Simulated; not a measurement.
## CdNi3N (Pm-3m): a soft mode frozen in

Wanted: the energy along a soft mode of CdNi3N (Pm-3m) and the structure at the end.

Main program and level: unnamed code; DFT PBEsol, scalar-relativistic, plane waves, PAW; PAW set soft_1.

## 1. The structure

Symmetry: Pm-3m, No. 221, cubic system. The conventional cell has a = 3.797 Å, b = 3.797 Å, c = 3.797 Å, α = 90.00°, β = 90.00°, γ = 90.00°. Nearest to Cd lie 12 Ni at 2.68 Å. Ni has 2 N at 1.90 Å nearest. Nearest to N lie 6 Ni at 1.90 Å. Farther neighbours and most contacts between anions are not listed.

## 2. The dispersion

The cell comes from relaxations at this level that are not shown. Stability and thermal properties need the whole zone. Linear response on a 2×2×2 q mesh gives force constants as far as a supercell of that size would.

input.yaml reads:

```yaml
crystal:
  lattice:
    - [3.7969817204, 0.0, 0.0]
    - [0.0, 3.7969817204, 0.0]
    - [0.0, 0.0, 3.7969817204]
  atoms:
    - { symbol: Cd, position: [0.0, 0.0, 0.0] }
    - { symbol: Ni, position: [0.0, 0.5, 0.5] }
    - { symbol: Ni, position: [0.5, 0.0, 0.5] }
    - { symbol: Ni, position: [0.5, 0.5, 0.0] }
    - { symbol: "N", position: [0.5, 0.5, 0.5] }
kpoints:
  mp_grid: { grid: [12, 12, 12] }
hamiltonian:
  xc: pbesol
  pseudopotentials: { kind: paw, paw: { folder: soft_1 }, xc_functional: pbe }
scf:
  occupations: { method: methfessel_paxton, width: 0.2 }
output:
  eigenvalues: true
phonons:
  method: dfpt
  qmesh: [2, 2, 2]
  temperatures: { t_max: 1000, t_step: 50 }
  qpath:
    path:
      - [[0.0, 0.0, 0.0], [0.0, 0.5, 0.0], [0.5, 0.5, 0.0], [0.0, 0.0, 0.0], [0.5, 0.5, 0.5], [0.0, 0.5, 0.0]]
      - [[0.5, 0.5, 0.5], [0.5, 0.5, 0.0]]
    npoints: 10
```

On the command line:

```bash
$ dft run input.yaml --threads 4 --pin off --max-ram 10240MiB --backend cpu --events-out ev --progress --plain --runs-dir out
```

Numbers of over 12 decimals in the logs are rounded to 6 here.

The log of the run:

```text
Engine: dft, aarch64-unknown-linux-gnu
Pseudopotentials: kind: paw
Pseudopotential: Cd, paw, valence charge 20, recommended cutoff 420 eV (normal), soft_1/Cd.paw
Pseudopotential: Ni, paw, valence charge 18, recommended cutoff 420 eV (normal), soft_1/Ni.paw
Pseudopotential: N, paw, valence charge 5, recommended cutoff 420 eV (normal), soft_1/N.paw
Functional definition: PBEsol
  exchange = pbesol_x
  correlation = pbesol_c
Crystal: 5 atoms, lattice volume = 54.741 Å³
Basis set: ecut = 420 eV, 1045 PW (Γ), exchange–correlation on 54×54×54 points (8 copies of the dense FFT grid, shifted against one another)
Bands: 48, of which v1, the nominal top of the filled ones, is band 40 counted from 1 (39 counted from 0)
Symmetry: 48 space group operations
k-points: 84 of 1728
Non-local potential: Cd, projectors of the file, l = 0: 3, l = 1: 2, l = 2: 2, l = 3: 1
Non-local potential: Ni, projectors of the file, l = 0: 3, l = 1: 2, l = 2: 3, l = 3: 1
Non-local potential: N, projectors of the file, l = 0: 2, l = 1: 2, l = 2: 1
PAW form: soft (Blöchl's): semilocal exchange-correlation on the pseudo side does not see the compensation charge
PAW frozen core: Cd, regenerated for the run's functional, and the local potential with it (the file was generated under x = pbe(κ = 0.804, μ = 0.219515), c = pbe(β = 0.066725))
PAW frozen core: Ni, regenerated for the run's functional, and the local potential with it (the file was generated under x = pbe(κ = 0.804, μ = 0.219515), c = pbe(β = 0.066725))
PAW frozen core: N, regenerated for the run's functional, and the local potential with it (the file was generated under x = pbe(κ = 0.804, μ = 0.219515), c = pbe(β = 0.066725))
PAW one-centre angular grid: Cd, 590 points (default); XC on 64 Gauss nodes
PAW one-centre angular grid: Ni, 590 points (default); XC on 64 Gauss nodes
PAW one-centre angular grid: N, 110 points (default); XC on 64 Gauss nodes
Initial density: superposition of atomic densities (chi_scale 0.1, normalization cell, long waves kept (reshape's long-wave potential 0.01 eV rms))
Initial wavefunctions: pseudopotential atomic-orbital guess
Functional: x = pbesol(κ = 0.804, μ = 0.123457), c = pbesol(β = 0.046)
SCF iter   1: F=—  HF=-25979.378728 eV  |F-HF|=—  |Δ(HF+E_count)|=         —  Δρ=1.12e-1  dr2=5.22e0  ethr=3.10e-3  ⟨swp⟩=5.7  Hψ=12681  notcnv=0
preconditioner: auto → Kerker (q_TF=auto, 2.900 Å⁻¹)  [metal: Δε(μ)=0.011 eV  Ē_g=10.371 eV  σ=0.200 eV  W_gap=0.04  n_scr=26 (ndim 8)  ℏωp=34.4 eV  f_vac=0.000  D(μ)=2.18/eV (n_scr^D=18)]
SCF iter   2: F=—  HF=-25978.597344 eV  |F-HF|=—  |Δ(HF+E_count)|=   7.81e-1  S|Δr|=    0.00e0  Δρ=4.86e-2  dr2=1.18e0  ethr=3.10e-3  ⟨swp⟩=2.1  Hψ=5683  notcnv=0  defer=208
SCF iter   3: F=—  HF=-25978.310985 eV  |F-HF|=—  |Δ(HF+E_count)|=   2.86e-1  S|Δr|=    0.00e0  Δρ=1.62e-2  dr2=1.67e-1  ethr=1.50e-3  ⟨swp⟩=2.0  Hψ=5479  notcnv=0  defer=208
SCF iter   4: F=—  HF=-25978.281106 eV  |F-HF|=—  |Δ(HF+E_count)|=   2.99e-2  S|Δr|=    0.00e0  Δρ=4.73e-3  dr2=7.12e-3  ethr=2.11e-4  ⟨swp⟩=1.0  Hψ=4716  notcnv=0  defer=202
SCF iter   5: F=—  HF=-25978.281731 eV  |F-HF|=—  |Δ(HF+E_count)|=   6.25e-4  S|Δr|=    0.00e0  Δρ=9.47e-4  dr2=5.70e-4  ethr=9.01e-6  ⟨swp⟩=2.0  Hψ=7154  notcnv=0  defer=202
SCF iter   6: F=—  HF=-25978.281559 eV  |F-HF|=—  |Δ(HF+E_count)|=   1.72e-4  S|Δr|=    0.00e0  Δρ=3.22e-4  dr2=5.07e-5  ethr=7.21e-7  ⟨swp⟩=2.0  Hψ=5664  notcnv=0  defer=202
SCF iter   7: F=—  HF=-25978.281569 eV  |F-HF|=—  |Δ(HF+E_count)|=   9.94e-6  S|Δr|=    0.00e0  Δρ=1.04e-4  dr2=8.31e-6  ethr=6.42e-8  ⟨swp⟩=2.5  Hψ=6768  notcnv=0  defer=202
SCF iter   8: F=—  HF=-25978.281551 eV  |F-HF|=—  |Δ(HF+E_count)|=   1.80e-5  S|Δr|=    0.00e0  Δρ=3.57e-5  dr2=5.33e-7  ethr=1.05e-8  ⟨swp⟩=2.0  Hψ=5245  notcnv=0  defer=202
SCF iter   9: F=—  HF=-25978.281553 eV  |F-HF|=—  |Δ(HF+E_count)|=   1.50e-6  S|Δr|=    0.00e0  Δρ=1.51e-5  dr2=1.30e-7  ethr=6.74e-10  ⟨swp⟩=2.0  Hψ=6109  notcnv=0  defer=202
SCF iter  10: F=—  HF=-25978.281553 eV  |F-HF|=—  |Δ(HF+E_count)|=   3.66e-8  S|Δr|=    0.00e0  Δρ=2.51e-6  dr2=3.95e-9  ethr=1.65e-10  ⟨swp⟩=2.0  Hψ=5451  notcnv=0  defer=202
SCF iter  11: F=—  HF=-25978.281553 eV  |F-HF|=—  |Δ(HF+E_count)|=   1.31e-9  S|Δr|=    0.00e0  Δρ=1.28e-6  dr2=1.03e-9  ethr=5.00e-12  ⟨swp⟩=2.0  Hψ=7046  notcnv=0  defer=202
SCF iter  12: F=—  HF=-25978.281553 eV  |F-HF|=—  |Δ(HF+E_count)|=  1.46e-10  S|Δr|=    0.00e0  Δρ=4.48e-7  dr2=9.93e-11  ethr=1.31e-12  ⟨swp⟩=2.0  Hψ=4556  notcnv=0  defer=202
SCF iter  13: F=—  HF=-25978.281553 eV  |F-HF|=—  |Δ(HF+E_count)|=  3.27e-11  S|Δr|=    0.00e0  Δρ=1.62e-7  dr2=1.51e-11  ethr=1.00e-12  ⟨swp⟩=1.0  Hψ=3825  notcnv=0  defer=202
SCF iter  14: F=-25978.281553 eV  HF=-25978.281553 eV  |F-HF|=0.00e0  |Δ(HF+E_count)|=  3.64e-12  S|Δr|=    0.00e0  Δρ=3.58e-8  dr2=5.34e-13  ethr=1.00e-12  ⟨swp⟩=10.6  Hψ=20620  notcnv=0
SCF 1 converged in 14 iterations: F = -25978.281553 eV  dr2 = 5.34e-13
  greatest PAW one-centre occupation: 1.001 electrons in one spin orbital (limit 2), on the Ni atom at site 1 (counted from 0), in its partial waves of l = 1
phonons: the bands overlap, so this run is a metal and interpolates without the dipole-dipole term. If the crystal is really an insulator or semiconductor, its LO-TO splitting is missing
NSCF: frozen V_eff on 84 k-points
WARN: eigensolver did not converge (k=62): 1 band(s) unlocked after 20 sweeps at ethr=1.66e-12 eV (storage-precision floor; scheduled 1.00e-12 eV) (lowest unlocked band 47, counted from 0; max residual 6.32e-5 eV among the unlocked bands, 6.32e-5 eV over every band; other slots of this pass that fall short are told together in one closing line; warning suppressed until the next SCF loop or pass starts)
WARN: eigensolver did not converge in 2 slots of this pass, the one above among them; of largest residual over every band (k=62): 1 band(s) unlocked (lowest unlocked band 47, counted from 0; max residual 6.32e-5 eV among the unlocked bands, 6.32e-5 eV over every band); of lowest unlocked band (k=62): band 47
NSCF: frozen V_eff on 343 k-points
DFPT response loops at q = (0, 0, 0) (fractional): preconditioner auto → Kerker (q_TF=auto, 2.900 Å⁻¹) (partly filled bands, converged f_vac=0.000); β = 1.00, the filter's whole step (`scf.mixing.beta` (0.50) is not read by the response loops under this deck's `scf.mixing.preconditioner`; to damp them name `kerker` or `kerker_dos`, under which they read `scf.mixing.beta`, and type it under 1.00, their step now; both keys bind the ground state too); Broyden in place of MSR1
NSCF: frozen V_eff on 686 k-points
DFPT response loops at q = (0, 0, -0.5) (fractional): mixed as the last ones told, above
NSCF: frozen V_eff on 686 k-points
DFPT response loops at q = (0, -0.5, -0.5) (fractional): mixed as the last ones told, above
NSCF: frozen V_eff on 686 k-points
DFPT response loops at q = (-0.5, -0.5, -0.5) (fractional): mixed as the last ones told, above
SCF converged after 14 iterations
Stability not checked: this state was not tested for a lower state beside it, because cold or Methfessel-Paxton smearing, or corrected tetrahedra, fill the levels in a way that the test cannot read (fill_not_monotonic; see scf.lower_state_search)
Free energy (F): -25978.281553 eV
Harris-Foulkes:  -25978.281553 eV  (|F-HF|=0.00e0)
Internal energy: -25978.291771 eV  (E = F + TS)
E sigma→0 (E₀):  -25978.284107 eV
Entropy (-TS):   0.010218 eV (2.044 meV/atom)
Fermi energy:    18.008098 eV
--- Per-component energies (eV) ---
  E_band       = -1142.387970
  E_kinetic    = 1594.474057
  E_local      = -11255.540164  (includes V_loc(G=0)·N_el)
  E_nonlocal   = -184.764953
  E_hartree    = 5893.266807
  E_xc         = -552.606105
  E_vxc        = -709.158828  (∫ρ·V_xc dr)
  E_paw        = -9022.593517  (= ΣΔE_a)
  E_vpaw       = -2373.935561  (= ΣTr[D̂ρ^β])
  E_aug_tail   = 0.003832  (compensation charges beyond the density's cutoff)
  E_ewald      = -12451.493656
  E_core_change = 0.961927  (= ΣΔE_core)
  E_smearing   = 0.010218  (= −TS)
  E_closure    = -0.000000  (closes the sum)
  Σ components = -25978.281553   (vs F -25978.281553, Δ=0.00e0)
--- Band table (eV; the first three rows and the last of 84) ---
  k-point 0: bands = [... 36 lower, 17.3796, 17.3796, 17.3796, 17.6045, 19.4638, 21.8793, 21.8793, 21.8793, ... 4 higher]
  k-point 1: bands = [... 36 lower, 17.3797, 17.3830, 17.3830, 17.5792, 19.5134, 21.4854, 21.9750, 21.9750, ... 4 higher]
  k-point 2: bands = [... 36 lower, 17.3798, 17.3939, 17.3939, 17.5047, 19.6523, 20.8327, 22.2343, 22.2343, ... 4 higher]
  k-point 83: bands = [... 36 lower, 17.0977, 17.4091, 17.4091, 17.4091, 19.1065, 19.1065, 19.1065, 21.2502, ... 4 higher]
--- Phonons (Γ-DFPT): 4 representative perturbations + reference (Σ response iterations 16) ---
  ASR residual: 1.199e-5 → 0.000e0 eV/Å²; symmetrization residual: 4.734e-6 eV/Å²
  ASR residual per site (eV/Å²): 4.58e-6 1.19e-5 1.19e-5 1.19e-5 1.20e-5
  Γ frequencies (cm⁻¹): 0.00 0.00 0.00 151.95 151.95 151.95 178.99 178.99 178.99 230.50 230.50 230.50 524.54 524.54 524.54
--- Phonons (arbitrary-q DFPT): 4 irreducible q on the 2×2×2 mesh ---
  q = [0.0000, 0.0000, 0.0000] (star 1, of the zone-centre solve; hermiticity 6.76e-7, symmetrization 2.82e-12): -0.00 -0.00 0.00 151.95 151.95 151.95 178.99 178.99 178.99 230.50 230.50 230.50 524.54 524.54 524.54
  q = [0.0000, 0.0000, -0.5000] (star 3, 9 solved perturbations in 2646 linear systems a pass and spin channel, the states on 343 of 1728 k-point pairs; hermiticity 1.85e-7, symmetrization 2.45e-12): 100.42 100.42 119.96 119.96 140.35 148.55 178.19 189.74 189.74 198.23 198.23 259.96 526.06 526.06 591.17
  q = [0.0000, -0.5000, -0.5000] (star 3, 9 solved perturbations in 2646 linear systems a pass and spin channel, the states on 343 of 1728 k-point pairs; hermiticity 3.74e-7, symmetrization 3.54e-13): 88.47 88.47 127.83 127.83 142.32 149.01 156.41 177.46 189.48 189.48 217.13 298.35 522.29 580.86 580.86
  q = [-0.5000, -0.5000, -0.5000] (star 1, 4 solved perturbations in 931 linear systems a pass and spin channel, the states on 343 of 1728 k-point pairs; hermiticity 1.70e-7, symmetrization 9.48e-12): -58.09 -58.09 -58.09 157.99 157.99 157.99 193.94 193.94 193.94 226.14 226.14 333.21 588.55 588.55 588.55
  sum rule: each row above includes the acoustic sum rule's correction from the zone centre's row sums; it moved no ω² by more than (0.48 cm⁻¹)²
  mesh force constants: q→R imaginary residual 8.74e-18; ASR residual 1.199e-5 → 0.000e0 eV/Å²; symmetrization residual 1.776e-14 eV/Å²
  interpolated dispersion: 62 rows × 15 modes
  density of states and harmonic sums: on the 16×16×16 q-mesh, interpolated from the force constants of a 2×2×2 supercell (no non-analytic term)
  largest difference from the sums on the solved wave vectors: F 1.47e-1 eV, S 2.04e-4 and C_V 5.67e-5 eV/K
  zero-point energy: 0.223533 eV/cell   skipped modes (ω ≤ 0): 32, of them read as no rigid motion or as one in doubt: 29 (9.155e-2 modes/cell left out, lowest -58.09 cm⁻¹)   left out of the sums: 6.15e-3 of the cell's modes: C_V's classical limit lies that fraction below 3 k_B per atom; for a crystal, a wire or a layer, F and S can be off by more, and a phonons.interpolated_qmesh denser along its periods is the remedy for the sampling
```

Wall time 9.8 min (4 threads of Arm Neoverse V2, shared host); peak memory 2.4 GiB; 38 min of CPU time.

This run has no spin polarisation, although Ni can carry a moment.

Numbers from this step:

```
volume per atom                                         : 10.95 Å³
gap on the k-mesh                                       : 0 eV
sum-rule residual before enforcement                    : 1.20e-5 eV/Å²
lowest frequency on the path                            : -58.09 cm⁻¹
point group                                             : m-3m
highest frequency on the path or at a solved wavevector : 591.2 cm⁻¹
highest optical mode at the zone centre (no LO-TO term) : 524.5 cm⁻¹
lowest optical zone-centre mode                         : 151.9 cm⁻¹
lowest mode on the q mesh (acoustic modes at Γ apart)   : -58.09 cm⁻¹
```

Frequencies (cm⁻¹) solved at each irreducible wavevector; negative means imaginary. Frequencies by wavevector, by row:

| q in reciprocal lattice units | star | mode 1 | mode 2 | mode 3 | mode 4 | mode 13 | mode 14 | mode 15 |
| --- | --- | --- | --- | --- | --- | --- | --- | --- |
| 0 0 0 | 1 | 0 | 0 | 0 | 151.9 | 524.5 | 524.5 | 524.5 |
| 0 0 -0.5 | 3 | 100.4 | 100.4 | 120 | 120 | 526.1 | 526.1 | 591.2 |
| 0 -0.5 -0.5 | 3 | 88.5 | 88.5 | 127.8 | 127.8 | 522.3 | 580.9 | 580.9 |
| -0.5 -0.5 -0.5 | 1 | -58.1 | -58.1 | -58.1 | 158 | 588.5 | 588.5 | 588.5 |

Interpolated from a 2×2×2 q mesh, rough between the solved points. Phonon branches along the path, in cm⁻¹:

| point | branch 1 | branch 2 | branch 3 | branch 4 | branch 12 | branch 13 | branch 14 | branch 15 |
| --- | --- | --- | --- | --- | --- | --- | --- | --- |
| Γ | 0 | 0 | 0 | 152 | 230 | 524 | 524 | 524 |
| halfway | 57 | 57 | 106 | 146 | 238 | 525 | 525 | 556 |
| X | 100 | 100 | 120 | 120 | 260 | 526 | 526 | 591 |
| halfway | 96 | 108 | 112 | 123 | 275 | 524 | 552 | 586 |
| M | 88 | 88 | 128 | 128 | 298 | 522 | 581 | 581 |
| halfway | 75 | 80 | 123 | 150 | 249 | 525 | 554 | 555 |
| Γ | 0 | 0 | 0 | 152 | 230 | 524 | 524 | 524 |
| halfway | 75 | 75 | 141 | 153 | 263 | 553 | 553 | 555 |
| R | -58 | -58 | -58 | 158 | 333 | 588 | 588 | 588 |
| halfway | 64 | 74 | 114 | 147 | 290 | 552 | 554 | 585 |
| X | 100 | 100 | 120 | 120 | 260 | 526 | 526 | 591 |
| jump to R | -58 | -58 | -58 | 158 | 333 | 588 | 588 | 588 |
| halfway | 27 | 27 | 85 | 150 | 313 | 554 | 585 | 585 |
| M | 88 | 88 | 128 | 128 | 298 | 522 | 581 | 581 |

Symmetry leaves 4 wavevectors to solve. The lowest mode among them, the acoustic zeros apart, lies at q = (-0.5, -0.5, -0.5) and is imaginary, 58.1i cm⁻¹, so the energy falls along it.

## 3. The mode frozen in, largest atomic shift 0 Å

The mode followed lies at q = (-0.5, -0.5, -0.5) with frequency 58.1i cm⁻¹ and is 3-fold degenerate, the softest among the wavevectors solved. At small amplitude the distorted cell has space group no. 139 by a symmetry search on the positions. The undistorted cell that holds it gives the zero of energy on the same k mesh.

System of this step: CdNi3N. The structure is cubic, space group Pm-3m (No. 221). The conventional cell has a = 3.797 Å, b = 3.797 Å, c = 3.797 Å, α = 90.00°, β = 90.00°, γ = 90.00°. Nearest to Cd lie 12 Ni at 2.68 Å. Ni has 2 N at 1.90 Å nearest. Nearest to N lie 6 Ni at 1.90 Å. Farther neighbours and most contacts between anions are not listed.

input.yaml reads:

```yaml
crystal:
  lattice:
    - [3.7969817204, 3.7969817204, 0.0]
    - [3.7969817204, 0.0, 3.7969817204]
    - [3.7969817204, 0.0, -3.7969817204]
  atoms:
    - { symbol: Cd, position: [0.0, 0.0, 0.0] }
    - { symbol: Cd, position: [0.0, 0.5, 0.5] }
    - { symbol: Ni, position: [0.5, 0.0, 0.5] }
    - { symbol: Ni, position: [0.5, 0.5, 0.0] }
    - { symbol: Ni, position: [0.0, 0.0, 0.5] }
    - { symbol: Ni, position: [0.0, 0.5, 0.0] }
    - { symbol: Ni, position: [0.5, 0.0, 1.0] }
    - { symbol: Ni, position: [0.5, 0.5, 0.5] }
    - { symbol: "N", position: [0.5, 0.25, 0.75] }
    - { symbol: "N", position: [0.5, 0.75, 0.25] }
kpoints:
  mp_grid: { grid: [10, 10, 10] }
hamiltonian:
  xc: pbesol
  pseudopotentials: { kind: paw, paw: { folder: soft_1 }, xc_functional: pbe }
scf:
  occupations: { method: methfessel_paxton, width: 0.2 }
output:
  forces: true
  stress: true
  eigenvalues: true
```

The log of the run:

```text
[...]
Crystal: 10 atoms, lattice volume = 109.483 Å³
Basis set: ecut = 420 eV, 2109 PW (Γ), exchange–correlation on 72×72×72 points (8 copies of the dense FFT grid, shifted against one another)
Bands: 95, of which v1, the nominal top of the filled ones, is band 79 counted from 1 (78 counted from 0)
Symmetry: 96 space group operations
[...]
k-points: 47 of 1000
[...]
k-point 0: bands = [... 75 lower, 17.3778, 17.4080, 17.4080, 17.4080, 17.6041, 19.1047, 19.1047, 19.1047, ... 12 higher]
  k-point 1: bands = [... 75 lower, 17.3958, 17.4101, 17.5634, 17.5634, 17.5793, 19.1530, 19.1530, 19.3090, ... 12 higher]
  k-point 2: bands = [... 75 lower, 17.4796, 17.4796, 17.5315, 17.8873, 17.8873, 19.3402, 19.3402, 19.6288, ... 12 higher]
  k-point 46: bands = [... 75 lower, 17.1519, 17.6758, 17.7769, 17.8055, 17.9707, 19.0230, 19.7778, 20.3644, ... 12 higher]
[key lines of the parts left out:]
SCF converged after 10 iterations
Free energy (F): -51956.562618 eV
Fermi energy:    18.003830 eV
P = ⅓ Tr σ = -0.0083 GPa (-0.083 kbar)
```

It took 8 s on 4 threads; peak memory 0.75 GiB.

This step gave:

| Property | Result |
| --- | --- |
| pressure | -0.008262 GPa |
| energy from the undistorted cell | 0 meV/atom |

The run ends at a pressure of -0.01 GPa.

## 4. The mode frozen in, largest atomic shift 0.04 Å

The atoms are moved along the unstable eigenvector, the largest shift by 0.04 Å, with the cell fixed.

input.yaml, the sections that differ from step 3:

```yaml
crystal:
  lattice:
    - [3.7969817204, 3.7969817204, 0.0]
    - [3.7969817204, 0.0, 3.7969817204]
    - [3.7969817204, 0.0, -3.7969817204]
  atoms:
    - { symbol: Cd, position: [0.0089062906, -0.0044531453, -0.0044531453] }
    - { symbol: Cd, position: [-0.0089062906, 0.5044531453, 0.5044531453] }
    - { symbol: Ni, position: [0.5, 0.0052673417, 0.4947326583] }
    - { symbol: Ni, position: [0.5, 0.4947326583, 0.0052673417] }
    - { symbol: Ni, position: [0.0, 0.0, 0.5] }
    - { symbol: Ni, position: [0.0, 0.5, 0.0] }
    - { symbol: Ni, position: [0.5, 0.0052673417, 1.0052673417] }
    - { symbol: Ni, position: [0.5, 0.4947326583, 0.4947326583] }
    - { symbol: "N", position: [0.5, 0.25, 0.75] }
    - { symbol: "N", position: [0.5, 0.75, 0.25] }
# kpoints, hamiltonian, scf, output: as in step 3
```

The log of the run:

```text
[...]
Crystal: 10 atoms, lattice volume = 109.483 Å³
Basis set: ecut = 420 eV, 2109 PW (Γ), exchange–correlation on 72×72×72 points (8 copies of the dense FFT grid, shifted against one another)
Bands: 95, of which v1, the nominal top of the filled ones, is band 79 counted from 1 (78 counted from 0)
Symmetry: 16 space group operations
[...]
k-points: 102 of 1000
[...]
k-point 0: bands = [... 75 lower, 17.3840, 17.4010, 17.4010, 17.4122, 17.6033, 19.0926, 19.0926, 19.1037, ... 12 higher]
  k-point 1: bands = [... 75 lower, 17.4004, 17.4096, 17.5597, 17.5652, 17.5805, 19.1427, 19.1476, 19.3015, ... 12 higher]
  k-point 2: bands = [... 75 lower, 17.4763, 17.4835, 17.5308, 17.8864, 17.8882, 19.3332, 19.3346, 19.6200, ... 12 higher]
  k-point 101: bands = [... 75 lower, 17.4810, 17.4810, 17.8194, 17.8553, 17.8553, 18.1305, 19.6423, 20.4521, ... 12 higher]
[key lines of the parts left out:]
SCF converged after 10 iterations
Free energy (F): -51956.565336 eV
Fermi energy:    18.011388 eV
P = ⅓ Tr σ = -0.0098 GPa (-0.098 kbar)
```

Wall time 18 s (4 threads); peak memory 1.1 GiB; 69 s of CPU time.

This step gave:

| Quantity | Value |
| --- | --- |
| pressure | -0.009780 GPa |
| energy from the undistorted cell | -0.369 meV/atom |

The energy, extrapolated to zero smearing, is -0.37 meV/atom against the undistorted cell.

The run ends at a pressure of -0.01 GPa, with forces up to 0.047 eV/Å.

(Continued in part 2 of 3.)

[Logs are printed without paths, hosts, clocks, repeated set-up lines and the standing remarks that a program may print on its own settings, such as how far it seeks lower states.]

[Hosts, paths, dates, database ids (printed as entryN), source tags and the programs' standing remarks are cut or masked in the printed files.]
